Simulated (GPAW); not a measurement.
# Near-edge structure at the Cl K edge of RbCl (Pm-3m), part 2 of 3

What does one-electron theory with a core hole give for the Cl K edge of RbCl (Pm-3m)?

GPAW 26.7.0; X-ray absorption from dipole matrix elements to empty bands, plane-wave PAW LDA.

So far. Step 2 (Ground state of the crystal): The mesh shows a gap of 5.34 eV, so the hole is first treated in a charged cell, without the excited electron. Step 3 (Spectrum without a core hole, Cl atom 2): Main maxima below 24 eV (height): 5.1 eV (3.14), 9.8 eV (0.82) and 19.1 eV (1.23). A K edge sees empty p states on the absorber.

## 5. Spectrum with FCH, Cl atom 2

The holes are 7.5 Å apart. In GPAW the data set carries the hole's charge, so charge=0 means a charged cell and charge=-1 a neutral one. The excited electron is left out and a uniform background balances the charge. After the field has converged, empty bands are computed with the density fixed and the dipole matrix elements are summed.

Input file xas.py:

```python
import numpy as np
from ase import Atoms
from ase.parallel import parprint, paropen
from gpaw import GPAW, PW, FermiDirac, Mixer, MixerDif, setup_paths
from gpaw.test import gen
setup_paths.insert(0, '.')
gen('Cl', name='fch1s', xcname='LDA', corehole=(1, 0, 1), write_xml=True)
from gpaw.mpi import world
world.barrier()

atoms = Atoms('Rb8Cl8',
    cell=[[7.48, 0, 0],
     [0, 7.48, 0],
     [0, 0, 7.48]],
    scaled_positions=[[0, 0, 0],
     [0, 0, 0.5],
     [0, 0.5, 0],
     [0.5, 0, 0],
     [0, 0.5, 0.5],
     [0.5, 0, 0.5],
     [0.5, 0.5, 0],
     [0.5, 0.5, 0.5],
     [0.25, 0.25, 0.25],
     [0.25, 0.25, 0.75],
     [0.25, 0.75, 0.25],
     [0.75, 0.25, 0.25],
     [0.25, 0.75, 0.75],
     [0.75, 0.25, 0.75],
     [0.75, 0.75, 0.25],
     [0.75, 0.75, 0.75]],
    pbc=True)
atoms.calc = calc = GPAW(legacy_gpaw=True, mode=PW(430), xc='LDA', setups={8: 'fch1s'},
    kpts={'size': (3, 3, 3), 'gamma': True}, occupations=FermiDirac(0.02),
    charge=0, mixer=Mixer(0.1, 5, 50), maxiter=150,
    convergence={'density': 0.0001}, txt='scf.txt')
energy = atoms.get_potential_energy() + calc.get_reference_energy()
ef = calc.get_fermi_level()
out = dict(energy=energy, fermi=ef, forces=atoms.get_forces().tolist())
parprint(f'all-electron energy {energy:.4f} eV, Fermi level {ef:.4f} eV')
ev = np.array([[calc.get_eigenvalues(k, s) for k in range(len(calc.get_ibz_k_points()))] for s in range(calc.get_number_of_spins())])
out['homo'], out['lumo'], out['counts'] = ev[ev < ef].max(), ev[ev > ef].min(), sorted(set((ev < ef).sum((0, 2)).tolist()))
out['filled'] = (ev[:, 0] < ef).sum(1).tolist()

from ase.units import Ha
from gpaw.xas import dipole_matrix_elements
nb = int(calc.get_number_of_electrons() / 2) + 251
top, nb = nb, nb + 8 + nb // 12
nscf = calc.fixed_density(kpts={'size': (3, 3, 3), 'gamma': True}, nbands=nb,
    convergence={'bands': top, 'eigenstates': 1e-5}, maxiter=60, txt='nscf.txt')
cell = atoms.cell.array
ops = [cell.T @ U.T @ np.linalg.inv(cell.T) for U in nscf.wfs.kd.symmetry.op_scc]
filled = [64]  # bands filled in the ground state, by spin
E = np.arange(-6, 34, 0.1)
fwhm = np.interp(E, [4, 25], [0.9, 3.5])
Y, X, zero, highest = 0, 0, 1e9, 1e9
for spin in range(nscf.get_number_of_spins()):
    wfs = nscf.wfs
    A = dipole_matrix_elements(wfs.setups[8])
    eps = np.zeros((wfs.kd.nibzkpts, nb))
    d = np.zeros((3, A.shape[1], wfs.kd.nibzkpts, nb), complex)
    for kpt in wfs.kpt_u:
        if kpt.s == spin and 8 in kpt.P_ani:
            eps[kpt.k] = kpt.eps_n * Ha
            d[:, :, kpt.k] = (kpt.weight * wfs.nspins / 2) ** 0.5 * np.inner(A, kpt.P_ani[8])
    world.sum(eps)
    world.sum(d)
    T = np.einsum('amkn,bmkn->abkn', d, d.conj()).real
    T = sum(np.einsum('ai,ijkn,bj->abkn', R, T, R) for R in ops) / len(ops)
    empty = np.ones_like(eps, bool) & (np.arange(nb) >= filled[spin])
    zero, highest = min(zero, eps[empty].min()), min(highest, eps[:, top - 1].min())
    lines = [(eps, T, empty)] if spin == 0 else lines + [(eps, T, empty)]
for eps, T, empty in lines:
    f = np.einsum('aakn->akn', T).reshape(3, -1)
    x = eps.ravel() - zero
    w = np.interp(x, E, fwhm) / 2.35482
    g = np.exp(-0.5 * ((E[:, None] - x) / w) ** 2) / (w * (2 * np.pi) ** 0.5)
    Y = Y + (f * empty.ravel()) @ g.T
    X = X + (f * ~empty.ravel()) @ g.T
out.update(E=E.round(2).tolist(), xas=Y.tolist(), xes=X.tolist(), zero=zero, valid=highest - zero, nk=len(eps), nb=nb)
for i in range(0, len(E), 10):
    parprint(f'{E[i]:7.2f}', *(f'{v:10.3e}' for v in Y[:, i]))
import json
with paropen('out.json', 'w') as f:
    json.dump(out, f)
```

The run is started by

```bash
$ OMP_NUM_THREADS=1 mpirun -n 4 gpaw python xas.py
```

Numbers of over 12 decimals in the logs are rounded to 6 here.

The program printed:

```text
Input parameters:
  convergence: {density: 0.0001}
  kpts: {gamma: True,
         size: (3, 3, 3)}
  maxiter: 150
  mixer: {backend: pulay,
          beta: 0.1,
          method: separate,
          nmaxold: 5,
          weight: 50}
  mode: {ecut: 430.0,
         name: pw}
  occupations: {fixmagmom: False,
                name: fermi-dirac,
                width: 0.02}
  setups: {8: fch1s}

Initialize ...

[... PAW data sets ...]

Reference energy: -745371.021778  # eV

Spin-paired calculation

[... convergence settings ...]
Symmetries present (total): 6
  [... symmetry matrices ...]

27 k-points: 3 x 3 x 3 Monkhorst-Pack grid
6 k-points in the irreducible part of the Brillouin zone
       k-points in crystal coordinates                weights
   0:     0.00000000    0.00000000    0.00000000          1/27
   1:     0.33333333    0.00000000   -0.33333333          6/27
   2:     0.33333333    0.00000000    0.00000000          6/27
   3:     0.33333333    0.33333333   -0.33333333          6/27
   4:     0.33333333    0.33333333    0.00000000          6/27
   5:     0.33333333    0.33333333    0.33333333          2/27

Wave functions: Plane wave expansion
  Cutoff energy: 430.000 eV
  Number of coefficients (min, max): 8385, 8489
  Pulay-stress correction: 0.000000 eV/Ang^3 (de/decut=0.000000)
  Using FFTW library
  Wavefunction extrapolation:
    Improved wavefunction reuse through dual PAW basis

Occupation numbers: Fermi-Dirac:
  width: 0.0200  # eV

Eigensolver
   Davidson(niter=2)

Densities:
  Coarse grid: 36*36*36 grid
  Fine grid: 72*72*72 grid
  Total Charge: 1.000000

Density mixing:
  Method: separate
  Backend: pulay
  Linear mixing parameter: 0.1
  old densities: 5
  Width of damping distribution: 1.1
  Damping of long wavelength oscillations: 50

[... Hamiltonian set-up ...]
Number of atoms: 16
Number of atomic orbitals: 72
Number of bands in calculation: 72
Number of valence electrons: 128
Bands to converge: occupied

... initialized

Initializing position-dependent things.

Density initialized from atomic densities
Creating initial wave functions:
  72 bands from LCAO basis set

Positions:
   0 Rb     0.000000    0.000000    0.000000    ( 0.0000,  0.0000,  0.0000)
   1 Rb     0.000000    0.000000    3.740000    ( 0.0000,  0.0000,  0.0000)
   2 Rb     0.000000    3.740000    0.000000    ( 0.0000,  0.0000,  0.0000)
   3 Rb     3.740000    0.000000    0.000000    ( 0.0000,  0.0000,  0.0000)
   4 Rb     0.000000    3.740000    3.740000    ( 0.0000,  0.0000,  0.0000)
   5 Rb     3.740000    0.000000    3.740000    ( 0.0000,  0.0000,  0.0000)
   6 Rb     3.740000    3.740000    0.000000    ( 0.0000,  0.0000,  0.0000)
[...]
13 Cl     5.610000    1.870000    5.610000    ( 0.0000,  0.0000,  0.0000)
  14 Cl     5.610000    5.610000    1.870000    ( 0.0000,  0.0000,  0.0000)
  15 Cl     5.610000    5.610000    5.610000    ( 0.0000,  0.0000,  0.0000)

Unit cell:
           periodic     x           y           z      points  spacing
  1. axis:    yes    7.480000    0.000000    0.000000    36     0.2078
  2. axis:    yes    0.000000    7.480000    0.000000    36     0.2078
  3. axis:    yes    0.000000    0.000000    7.480000    36     0.2078

  Lengths:   7.480000   7.480000   7.480000
  Angles:   90.000000  90.000000  90.000000

Effective grid spacing dv^(1/3) = 0.2078

iter:   1   -77.222735
iter:   2   -75.944224   -1.94  -1.29
iter:   3   -73.787793   -1.63  -1.37
iter:   4   -73.610271   -2.46  -1.61
iter:   5   -73.569397   -2.79  -1.72
iter:   6   -73.536230   -2.98  -2.24
iter:   7   -73.530313c  -3.79  -2.53
iter:   8   -73.529013c  -4.69  -2.89
iter:   9   -73.529141c  -5.09  -3.22
iter:  10   -73.528925c  -5.47  -3.34
iter:  11   -73.528930c  -6.46  -3.75
iter:  12   -73.528930c  -7.44c -3.82
iter:  13   -73.528929c  -7.66c -3.93
iter:  14   -73.528927c  -7.91c -4.04c

Converged after 14 iterations.

Dipole moment: (-0.801766, -0.801766, -0.801766) |e|*Ang

Energy contributions relative to reference atoms: (reference = -745371.021778)

Kinetic:        +58.896902
Potential:      -66.403668
External:        +0.000000
XC:             -65.841148
Entropy (-ST):   -0.000000
Local:           -0.181013
SIC:             +0.000000
--------------------------
Free energy:    -73.528927
Extrapolated:   -73.528927

Showing only first 2 kpts
 Kpt  Band  Eigenvalues  Occupancy
  0    62      2.36328    2.00000
  0    63      2.36328    2.00000
  0    64      7.07305    0.00000
  0    65      8.02615    0.00000

  1    62      2.20120    2.00000
  1    63      2.34745    2.00000
  1    64      8.11272    0.00000
[...]
Fermi level: 4.35572

Gap: 4.710 eV
Transition (v -> c):
  (s=0, k=0, n=63, [0.00, 0.00, 0.00]) -> (s=0, k=0, n=64, [0.00, 0.00, 0.00])
No difference between direct/indirect transitions

Forces in eV/Ang:
  0 Rb   -0.26928   -0.26928   -0.26928
  1 Rb   -0.26928   -0.26928    0.26928
  2 Rb   -0.26928    0.26928   -0.26928
  3 Rb    0.26928   -0.26928   -0.26928
  4 Rb   -0.26928    0.26928    0.26928
  5 Rb    0.26928   -0.26928    0.26928
  6 Rb    0.26928    0.26928   -0.26928
[...]
13 Cl   -0.00000    0.00000   -0.00000
 14 Cl   -0.00000   -0.00000    0.00000
 15 Cl   -0.00000   -0.00000   -0.00000
Scalar-relativistic atomic LDA calculation for Cl (Chlorine, Z=17)
Core hole in 1s state (1s occupation: 1.0)
450 radial gridpoints.
|------------------------------------------------|
|------------------------------------------------|
[... the atom generator's iteration count ...]

Energy contributions:
-------------------------
Kinetic:     +356.732518
XC:           -22.239746
Potential:   -690.338691
-------------------------
Total:       -355.845919

state      eigenvalue         ekin         rmax
-----------------------------------------------
1s^1.0 :  -107.726002   141.772241        0.059
2s^2.0 :   -10.972790    23.767707        0.349
2p^6.0 :    -8.968435    23.615349        0.282
3s^2.0 :    -1.303438     4.240034        1.185
3p^5.0 :    -0.820961     3.450540        1.257
-----------------------------------------------
(units: Bohr and Hartree)

Generating PAW setup
Kinetic energy of the core from tauc = 331.998599
Cutoffs:
rc(s)=1.500
rc(p)=1.500
rc(d)=1.500
rc(vbar)=1.350
rc(comp)=1.500
rc(nct)=1.500

Kinetic energy of the core states: 330.999752
Charge: 1.0
Core electrons: 9.0
Valence electrons: 7.0
Pseudo-core charge: 0.090694
Shape function alpha=4.444
Pseudo-electron charge 7.494753
state    eigenvalue         norm
--------------------------------
3s(2) :    -1.303438     1.198160
*s    :    -0.303438
3p(5) :    -0.820961     1.001548
*p    :     0.179039
*d    :     0.000000
--------------------------------

Diagonalizing with gridspacing h=0.050

state   all-electron     PAW
-------------------------------
3s:      -1.303438    -1.304343
3p:      -0.820961    -0.822054
*d:                   -0.151956
*f:                   -0.015229
-------------------------------
all-electron energy -745444.5507 eV, Fermi level 4.3557 eV
[...]
31.00  1.547e-06  1.547e-06  1.547e-06
  32.00  1.531e-06  1.531e-06  1.531e-06
  33.00  1.532e-06  1.532e-06  1.532e-06
```

It took 3 min on 4 MPI ranks of Arm Neoverse V2, shared host; peak memory 0.45 GiB.

The Cl K spectrum, Cl atom 2, full core hole (charged cell) (energy from the lowest empty level; intensity scaled to a mean of 1 over the first 20 eV):

```csv
E (eV),intensity
-2.0,0.00
-1.5,0.00
-1.0,0.00
-0.5,0.00
0.0,0.01
0.5,0.07
1.0,0.36
1.5,1.04
2.0,1.53
2.5,1.74
3.0,1.81
3.5,2.12
4.0,2.26
4.5,2.47
5.0,1.85
5.5,1.17
6.0,0.80
6.5,0.59
7.0,0.41
7.5,0.30
8.0,0.27
8.5,0.31
9.0,0.42
9.5,0.57
10.0,0.68
10.5,0.70
11.0,0.69
11.5,0.71
12.0,0.75
12.5,0.76
13.0,0.76
13.5,0.79
14.0,0.86
14.5,0.95
15.0,1.01
15.5,1.03
16.0,1.03
16.5,1.04
17.0,1.09
17.5,1.18
18.0,1.28
18.5,1.34
19.0,1.33
19.5,1.25
20.0,1.12
20.5,0.99
21.0,0.89
21.5,0.83
22.0,0.80
22.5,0.79
23.0,0.80
23.5,0.83
24.0,0.87
24.5,0.94
25.0,1.00
25.5,1.06
26.0,1.09
26.5,1.09
27.0,1.06
27.5,1.01
28.0,0.96
28.5,0.91
29.0,0.88
29.5,0.86
```

Main maxima below 24 eV (height): 4.4 eV (2.48) and 18.7 eV (1.35). 

The hole costs E(hole) − E(ground) = 2820.22 eV, and the lowest empty level of the hole cell on the spectrum's mesh lies at 7.07 eV, which puts the zero at 2827.29 eV. One term is added: -17.80 eV, since the hole is spin-paired here and a spin-polarised one costs that much less in the free atom (computed apart). The photon energy is then 2809.49 eV. The functional and the charged cell's background leave an error in such absolute values: in the free atom LDA prices this hole 9.7 eV below PBE (computed apart), and PBE is itself good to a few eV.

## 6. Excitation energy, Cl atom 2

With the excited electron kept in the cell the system stays neutral, and the energy difference is an excitation energy by itself. In a small cell that electron takes up a good share of the lowest empty band, or all of one, which shifts the value from the true onset.

Changed against the first core-hole run: core hole to XCH, with the smearing that suits a partly filled band.

Input file scf.py:

```python
import numpy as np
from ase import Atoms
from ase.parallel import parprint, paropen
from gpaw import GPAW, PW, FermiDirac, Mixer, MixerDif, setup_paths
from gpaw.test import gen
setup_paths.insert(0, '.')
gen('Cl', name='fch1s', xcname='LDA', corehole=(1, 0, 1), write_xml=True)
from gpaw.mpi import world
world.barrier()

atoms = Atoms('Rb8Cl8',
    cell=[[7.48, 0, 0],
     [0, 7.48, 0],
     [0, 0, 7.48]],
    scaled_positions=[[0, 0, 0],
     [0, 0, 0.5],
     [0, 0.5, 0],
     [0.5, 0, 0],
     [0, 0.5, 0.5],
     [0.5, 0, 0.5],
     [0.5, 0.5, 0],
     [0.5, 0.5, 0.5],
     [0.25, 0.25, 0.25],
     [0.25, 0.25, 0.75],
     [0.25, 0.75, 0.25],
     [0.75, 0.25, 0.25],
     [0.25, 0.75, 0.75],
     [0.75, 0.25, 0.75],
     [0.75, 0.75, 0.25],
     [0.75, 0.75, 0.75]],
    pbc=True)
atoms.calc = calc = GPAW(legacy_gpaw=True, mode=PW(430), xc='LDA', setups={8: 'fch1s'},
    kpts={'size': (3, 3, 3), 'gamma': True}, occupations=FermiDirac(0.04),
    charge=-1, mixer=Mixer(0.1, 5, 50), maxiter=150,
    convergence={'density': 0.0001}, txt='scf.txt')
energy = atoms.get_potential_energy() + calc.get_reference_energy()
ef = calc.get_fermi_level()
out = dict(energy=energy, fermi=ef, forces=atoms.get_forces().tolist())
parprint(f'all-electron energy {energy:.4f} eV, Fermi level {ef:.4f} eV')
ev = np.array([[calc.get_eigenvalues(k, s) for k in range(len(calc.get_ibz_k_points()))] for s in range(calc.get_number_of_spins())])
out['homo'], out['lumo'], out['counts'] = ev[ev < ef].max(), ev[ev > ef].min(), sorted(set((ev < ef).sum((0, 2)).tolist()))
out['filled'] = (ev[:, 0] < ef).sum(1).tolist()
import json
with paropen('out.json', 'w') as f:
    json.dump(out, f)
```

The run is started by

```bash
$ OMP_NUM_THREADS=1 mpirun -n 4 gpaw python scf.py
```

The program printed:

```text
Input parameters:
  charge: -1
  convergence: {density: 0.0001}
  kpts: {gamma: True,
         size: (3, 3, 3)}
  maxiter: 150
  mixer: {backend: pulay,
          beta: 0.1,
          method: separate,
          nmaxold: 5,
          weight: 50}
  mode: {ecut: 430.0,
         name: pw}
  occupations: {fixmagmom: False,
                name: fermi-dirac,
                width: 0.04}
  setups: {8: fch1s}

Initialize ...

[...]
3s(2) :    -1.303438     1.198160
*s    :    -0.303438
3p(5) :    -0.820961     1.001548
*p    :     0.179039
*d    :     0.000000
--------------------------------

Diagonalizing with gridspacing h=0.050

state   all-electron     PAW
-------------------------------
3s:      -1.303438    -1.304343
3p:      -0.820961    -0.822054
*d:                   -0.151956
*f:                   -0.015229
-------------------------------
all-electron energy -745436.7587 eV, Fermi level 8.0904 eV
[key lines of the parts left out:]
Converged after 24 iterations.
Dipole moment: (-0.609260, -0.609260, -0.609260) |e|*Ang
Free energy:    -65.745117
Fermi level: 8.09037
```

Elapsed: 33 s, on 4 MPI ranks; peak memory 0.27 GiB.

The total-energy difference is 2828.01 eV. With the free-atom term of -17.80 eV for this edge, the photon energy is 2810.21 eV.

## 7. Supercell without a hole, the energy reference

The cell and mesh change for the next run, so it gets a reference energy of its own.

Input file scf.py:

```python
import numpy as np
from ase import Atoms
from ase.parallel import parprint, paropen
from gpaw import GPAW, PW, FermiDirac, Mixer, MixerDif, setup_paths
from gpaw.test import gen
setup_paths.insert(0, '.')
gen('Cl', name='nch1s', xcname='LDA', corehole=(1, 0, 0), write_xml=True)
from gpaw.mpi import world
world.barrier()

atoms = Atoms('Rb2Cl2',
    cell=[[3.74, 0, 3.74],
     [0, 3.74, 3.74],
     [-3.74, 0, 3.74]],
    scaled_positions=[[0, 0, 0],
     [0.5, 0, 0.5],
     [0.25, 0.5, 0.75],
     [0.75, 0.5, 0.25]],
    pbc=True)
atoms.calc = calc = GPAW(legacy_gpaw=True, mode=PW(430), xc='LDA', setups={2: 'nch1s'},
    kpts={'size': (5, 5, 5), 'gamma': True}, occupations=FermiDirac(0.02),
    charge=0, mixer=Mixer(0.1, 5, 50), maxiter=150,
    convergence={'density': 0.0001}, txt='scf.txt')
energy = atoms.get_potential_energy() + calc.get_reference_energy()
ef = calc.get_fermi_level()
out = dict(energy=energy, fermi=ef, forces=atoms.get_forces().tolist())
parprint(f'all-electron energy {energy:.4f} eV, Fermi level {ef:.4f} eV')
ev = np.array([[calc.get_eigenvalues(k, s) for k in range(len(calc.get_ibz_k_points()))] for s in range(calc.get_number_of_spins())])
out['homo'], out['lumo'], out['counts'] = ev[ev < ef].max(), ev[ev > ef].min(), sorted(set((ev < ef).sum((0, 2)).tolist()))
out['filled'] = (ev[:, 0] < ef).sum(1).tolist()
import json
with paropen('out.json', 'w') as f:
    json.dump(out, f)
```

The program printed:

```text
Input parameters:
  convergence: {density: 0.0001}
  kpts: {gamma: True,
         size: (5, 5, 5)}
  maxiter: 150
  mixer: {backend: pulay,
          beta: 0.1,
          method: separate,
          nmaxold: 5,
          weight: 50}
  mode: {ecut: 430.0,
         name: pw}
  occupations: {fixmagmom: False,
                name: fermi-dirac,
                width: 0.02}
  setups: {2: nch1s}

Initialize ...

[...]
3s(2) :    -0.760282     1.143215
*s    :     0.239718
3p(5) :    -0.319739     1.008389
*p    :     0.680261
*d    :     0.000000
--------------------------------

Diagonalizing with gridspacing h=0.050

state   all-electron     PAW
-------------------------------
3s:      -0.760282    -0.760987
3p:      -0.319739    -0.320416
*d:                    0.046341
*f:                    0.076040
-------------------------------
all-electron energy -187066.1930 eV, Fermi level 4.2525 eV
[key lines of the parts left out:]
Converged after 12 iterations.
Dipole moment: (0.000000, -0.000000, -0.000000) |e|*Ang
Free energy:    -14.420285
Fermi level: 4.25246
```

Elapsed: 4.1 s, on 4 MPI ranks; peak memory 0.18 GiB.

Reference energy: -187066.193 eV with the cores included.

[end of part 2 of 3]

[Banner, clock and machine lines of the logs are left out without a mark of their own.]

[Logs are printed without paths, hosts, clocks, repeated set-up lines and the standing remarks that a program may print on its own settings, such as how far it seeks lower states.]

[Hosts, paths, dates, database ids (printed as entryN), source tags and the programs' standing remarks are cut or masked in the printed files.]

[Lists of maxima count a maximum above −3 eV only where it reaches 4 % of the highest in the window and stands out from its surroundings by 2 % of it (1.5 % where it reaches 55 %); shoulders and weaker maxima are passed over, and of the rest the first, up to two pre-edge ones and the few strongest are named.]
